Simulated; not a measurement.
# Calculated records

## Effective band structure of MnB4

Symmetry: Pnnm, No. 58, orthorhombic system. The conventional cell has a = 4.593 Å, b = 5.332 Å, c = 2.937 Å, α = 90.00°, β = 90.00°, γ = 90.00°. Nearest to Mn lie 12 B at 2.00 to 2.24 Å. B has 4 B at 1.71 to 1.87 Å and 3 Mn at 2.00 to 2.14 Å nearest. Nearest to B lie 5 B at 1.71 to 2.05 Å and 3 Mn at 2.11 to 2.24 Å. Farther neighbours are not listed.

```xyz
10
Lattice="4.5928 0.0000 0.0000 0.0000 5.3317 0.0000 0.0000 0.0000 2.9374" Properties=species:S:1:pos:R:3 pbc="T T T"
Mn    0.0000    0.0000    0.0000
Mn    2.2964    2.6659    1.4687
B     3.5074    3.6492    0.0000
B     1.0855    1.6826    0.0000
B     1.2110    4.3484    1.4687
B     3.3819    0.9833    1.4687
B     3.8358    1.9720    0.0000
B     0.7571    3.3597    0.0000
B     1.5393    0.6938    1.4687
B     3.0535    4.6379    1.4687
```

```yaml
method: DFT, r2SCAN, plane-wave PAW, default files, scalar-relativistic
program: unnamed code
settings: cutoff 500 eV, 8×6×12 k-mesh, Fermi-Dirac occupations, smearing width 0.05 eV, collinear spin, photon energies (21.2, 100, 150, 1486.7, 8047.8) eV, gaussian fwhm 0.35 eV, lorentzian fwhm at zero 0.2 eV, lorentzian slope 0.03 eV per eV, sample temperature 77 K, light linear, analyser angle 54.7 deg from the beam (unpolarised) or the polarisation (linear), emission gaussian fwhm 0.3 eV, DOS k mesh 10×10×16, DOS method tetrahedron, spectral half width 0.08 eV, supercell matrix ([-1, 0, -1], [1, 1, 0], [0, -1, -1]), paw, starting moments 4 4 0 0 0 0 0 0 0 0 μB
cost: 1 run, 90 s in all on 4 threads of Arm Neoverse V2, shared host (the runs of this entry)
notes: In doubt: warnings of the run leave room for a lower electronic state, so energies may not be the lowest and differences between runs may mislead. The run is spin-polarised, with a total moment of 1.32 μB a cell (absolute 1.62). The program’s warnings: moment headroom below auto, other magnetic order and stability check not made. r²SCAN tends to overstate moments in itinerant metals.
least_gap_of_the_main_run_on_its_meshes_and_path: under 0.05 eV or none
weight_of_the_stored_levels_near_the_edges_6_ev_each_way_at_most_held_by_levels_of_under_half_a_state: 14 %, in 13.4 levels a point
strongest_listed_peak_within_13_ev_of_the_zero_at_1486p7_ev: 1.9 eV binding, mostly Mn 3d
strongest_listed_peak_within_13_ev_of_the_zero_at_21p2_ev: 4.8 eV binding, mostly B 2p
mn_3d_centre_of_the_filled_part: -3.74 eV (6.1 states an atom)
```

In MnB4, 67 % of the unfolded weight of the stored levels near the edges (6 eV each way at most) lies in levels of weight 0.8 or more, which follow one band of the small cell, and 14 % in levels under 0.5 (counting the strongest levels, 40 or so a point); close or degenerate levels can share a band's weight without a visible splitting, and the cell has no clear gap on its mesh. At 21.2 eV the valence spectrum has its highest listed peaks within 10.8 eV at 1.2 eV (Mn 3d), 2.0 eV (Mn 3d), 4.8 eV (B 2p) and 9.0 eV (B 2p).

[Logs are printed without paths, hosts, clocks, repeated set-up lines and the standing remarks that a program may print on its own settings, such as how far it seeks lower states.]

[Hosts, paths, dates, database ids (printed as entryN), source tags and the programs' standing remarks are cut or masked in the printed files.]

[Maps of the electrostatic potential energy from the program leave out the sawtooth potential of an applied field or a dipole correction, so their vacuum need not be flat; work functions include it.]
